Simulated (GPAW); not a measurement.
## Quasiparticle gap of Rb2Te (Fm-3m) in GPAW

Aim: the G0W0 gap of Rb2Te (Fm-3m) on LDA, step by step.

Main program and level: GPAW 26.7.0; LDA and many-body steps on it, plane waves.

Report form: the programs' logs are mostly left out.

**1. Set-up**

Symmetry: Fm-3m, No. 225, cubic system. The conventional cell has a = 8.562 Å, b = 8.562 Å, c = 8.562 Å, α = 90.00°, β = 90.00°, γ = 90.00°. Nearest to Rb lie 4 Te at 3.71 Å. Nearest to Te lie 8 Rb at 3.71 Å. Farther neighbours and most contacts between anions are not listed.

As a file:

```
Rb Te
1.0
     0.00000    4.28110    4.28110
     4.28110    0.00000    4.28110
     4.28110    4.28110    0.00000
Rb Te
2 1
Direct
  0.25000 0.25000 0.25000
  0.75000 0.75000 0.75000
  0.00000 0.00000 0.00000
```

The cell and positions are those that the Materials Project relaxed with its own functionals (PBE, PBE+U or r2SCAN), kept fixed. Spin-orbit coupling is left out unless a step names it.

**2. Ground state**

This step: GPAW 26.7.0; DFT, LDA, plane waves, PAW.

The ground-state density comes first.

The input, run.py:

```python
import json
import numpy as np
from gpaw.mpi import world
from ase import Atoms
from gpaw import GPAW, PW, FermiDirac

atoms = Atoms(['Rb', 'Rb', 'Te'],
    cell=[[0.0000000000, 4.2811044290, 4.2811044290],
      [4.2811044290, 0.0000000000, 4.2811044290],
      [4.2811044290, 4.2811044290, 0.0000000000]],
    scaled_positions=[[0.2500000000, 0.2500000000, 0.2500000000],
      [0.7500000000, 0.7500000000, 0.7500000000],
      [0.0000000000, 0.0000000000, 0.0000000000]],
    pbc=(True, True, True))
calc = GPAW(mode=PW(450),
    xc='LDA',
    kpts={'size': (6, 6, 6), 'gamma': True},
    occupations=FermiDirac(0.001),
    nbands=-7,
    convergence={'density': 1e-6, 'bands': -3},
    maxiter=100,
    txt='gs.txt')
atoms.calc = calc
res = {'energy': atoms.get_potential_energy()}
kpts = calc.get_ibz_k_points()
res['kpts'] = kpts
res['eigenvalues'] = [calc.get_eigenvalues(kpt=k) for k in range(len(kpts))]
res['n_electrons'] = calc.get_number_of_electrons()
calc.write('gs.gpw')

if world.rank == 0:
    with open('result.json', 'w') as f:
        json.dump(res, f, default=lambda x: x.tolist())
```

Run with:

```console
mpirun -n 4 gpaw python run.py
```

The job ended after 14 s (4 MPI ranks of Arm Neoverse N1, shared host; peak memory 0.71 GiB; 56 s of CPU time).

This step gave:

```yaml
total_energy: -8.936 eV
gap: 1.654 eV
k_of_the_valence_top: 0.5, 0.5, 0
k_of_the_conduction_bottom: 0, 0, 0
least_direct_gap: 1.857 eV
```

The gap is indirect, with the least direct gap 0.20 eV higher.

**3. Empty states on the mesh, 2×2×2 mesh, 196 bands**

The sums over transitions need many empty states on a uniform mesh; this step solves for them.

The input, run.py:

```python
import json
import numpy as np
from gpaw.mpi import world
from gpaw import GPAW

calc = GPAW('gs.gpw').fixed_density(kpts={'size': (2, 2, 2), 'gamma': True},
    nbands=228,
    convergence={'bands': 196},
    txt='nscf.txt')
calc.write('full.gpw', mode='all')
res = {}
kpts = calc.get_ibz_k_points()
res['kpts'] = kpts
res['eigenvalues'] = [calc.get_eigenvalues(kpt=k) for k in range(len(kpts))]
res['n_electrons'] = calc.get_number_of_electrons()

if world.rank == 0:
    with open('result.json', 'w') as f:
        json.dump(res, f, default=lambda x: x.tolist())
```

Run with:

```console
mpirun -n 4 gpaw python run.py
```

Wall time 47 s (4 MPI ranks); peak memory 0.73 GiB.

Numbers from this step:

| Item | Value |
| --- | --- |
| gap | 1.654 eV |
| k of the valence top | 0.5, 0.5, 0 |
| k of the conduction bottom | 0, 0, 0 |
| least direct gap | 1.857 eV |
| k points computed | 3 |
| lowest point of the top converged band, above the valence top | 59.2359 eV |

On this mesh the gap is 1.654 eV.

**4. Screening and self-energy, 2×2×2 mesh, 186 bands, screening to 65 eV**

Now the one-shot GW correction: screening in the RPA, then the self-energy of the levels asked for.

This step: G0W0 on LDA, plane waves, PAW.

The input, run.py:

```python
import json
import numpy as np
from gpaw.mpi import world
from gpaw.response.g0w0 import G0W0

gw = G0W0('full.gpw',
    filename='gw',
    kpts=[0, 1],
    bands=(10, 14),
    ecut=65,
    nbands=186,
    integrate_gamma='WS',
    ppa=True)
gw.calculate()
res = {mode: {k: v for k, v in r.items() if k != 'sigma_eskwn'}
       for mode, r in gw.all_results.items()}

if world.rank == 0:
    with open('result.json', 'w') as f:
        json.dump(res, f, default=lambda x: x.tolist())
```

Run with:

```console
mpirun -n 4 gpaw python run.py
```

Wall time 25 s (4 MPI ranks); peak memory 1.4 GiB.

This step gave:

* G0W0 gap on the points computed: 3.068 eV
* least direct G0W0 gap on the computed points: 3.295 eV
* Z at the valence top: 0.7948
* Z at the conduction bottom: 0.8354
* starting gap on the mesh: 1.654 eV
* k of the valence top: 0.5, 0.5, 0
* k of the conduction bottom: 0, 0, 0

The gap on the mesh goes from 1.65 eV to 3.07 eV, a correction of +1.41 eV.

Limits: finite bands, cutoff and mesh; no spin-orbit coupling; coarse k mesh. v1 is the top filled band, c1 the lowest empty one. The levels before and after the correction (eV, zero at the valence-band top of each column):

```
           conduction bottom  valence top
Kohn-Sham               1.65         0.00
     G0W0               3.07         0.00
```

```
                       level  energy (eV)
Kohn-Sham            Γ v2-v1       -0.203
Kohn-Sham               Γ c1        1.654
Kohn-Sham               Γ c2        4.254
Kohn-Sham  (0.5 0.5 0) v2-v1        0.000
Kohn-Sham     (0.5 0.5 0) c1        2.846
Kohn-Sham     (0.5 0.5 0) c2        3.772
     G0W0            Γ v2-v1       -0.227
     G0W0               Γ c1        3.068
     G0W0               Γ c2        6.004
     G0W0  (0.5 0.5 0) v2-v1        0.000
     G0W0     (0.5 0.5 0) c1        4.115
     G0W0     (0.5 0.5 0) c2        5.433
```

**5. Where the time went**

Times are wall times on 4 MPI ranks of Arm Neoverse N1, shared host, good to a factor of about two.

```
                     step  time  share  memory (GiB)
             ground state  14 s   16 %          0.71
 empty states on the mesh  47 s   55 %          0.73
screening and self-energy  25 s   29 %           1.4
```

**6. What came out**

| Item | Value |
| --- | --- |
| LDA gap | 1.65 eV, indirect |
| G0W0 gap on the mesh | 3.07 eV |
| GW settings | 2×2×2 mesh, 186 bands, screening to 65 eV, Godby-Needs plasmon pole |
| known limits | not at the basis limit; no spin-orbit coupling; coarse k mesh |

G0W0 moves the gap on the mesh from 1.65 eV to 3.07 eV (+1.41 eV), with Z of 0.79 and 0.84 at the edges. Only 2 of the mesh's irreducible points were corrected, so a valley elsewhere could overtake. The dearest step here is «empty states on the mesh». Bands and cutoff are finite, so the gap is not at the basis limit. The miss can reach some tenths of an eV and take either sign; the mesh is an error of its own. These stock PAW sets were not made for GW; the filled d or f shell of Te lies in the frozen core, which bears on start and correction. In the G0W0 run levels were corrected at 2 k points alone, so a gap called «on the mesh» is the least over those, and an edge elsewhere would be missed. The 2×2×2 mesh is coarse for this cell, which bears on the long-range parts of exchange and screening. The many-body steps are scalar-relativistic: spin-orbit coupling is not in them.

[Paths, hosts, dates, memory and timing lines, banners, echoed tables and standing remarks are left out of the program output.]

[Logs are printed without paths, hosts, clocks, repeated set-up lines and the standing remarks that a program may print on its own settings, such as how far it seeks lower states.]

[Runs of the session that timed out or met a known fault of the program may be left out.]

[Hosts, paths, dates, database ids (printed as entryN), source tags and the programs' standing remarks are cut or masked in the printed files.]
